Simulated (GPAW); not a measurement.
Planning a run of GPAW 26.7.0 on MgO2 (R-3m). The input:

```python
import json
import numpy as np
from gpaw.mpi import world
from gpaw.response.g0w0 import G0W0

gw = G0W0('full.gpw',
    filename='gw',
    kpts=[0, 12],
    bands=(9, 13),
    ecut=100,
    nbands=70,
    integrate_gamma='WS',
    ppa=True)
gw.calculate()
res = {mode: {k: v for k, v in r.items() if k != 'sigma_eskwn'}
       for mode, r in gw.all_results.items()}

if world.rank == 0:
    with open('result.json', 'w') as f:
        json.dump(res, f, default=lambda x: x.tolist())
```

```sh
mpirun -n 4 gpaw python run.py
```

The stored states that it reads are on a 4×4×4 mesh. Symmetry: R-3m, No. 166, trigonal system. The conventional cell has a = 3.210 Å, b = 3.210 Å, c = 10.482 Å, α = 90.00°, β = 90.00°, γ = 120.00°. Nearest to Mg lie 6 O at 2.11 Å. Nearest to O lie 1 O at 1.49 Å and 3 Mg at 2.11 Å. Farther neighbours and most contacts between anions are not listed.

Estimate wall time and host memory on 4 MPI ranks of Arm Neoverse V2, shared host.

It took 21 s; on shared hardware allow 11 s to 42 s. Peak host memory was 0.97 GiB.

The screening grows as filled bands × empty bands × pairs of k points, times the square of the screening basis for the matrix.

[Paths, hosts, dates, memory and timing lines, banners, echoed tables and standing remarks are left out of the program output.]

[Logs are printed without paths, hosts, clocks, repeated set-up lines and the standing remarks that a program may print on its own settings, such as how far it seeks lower states.]

[Runs of the session that timed out or met a known fault of the program may be left out.]

[Hosts, paths, dates, database ids (printed as entryN), source tags and the programs' standing remarks are cut or masked in the printed files.]
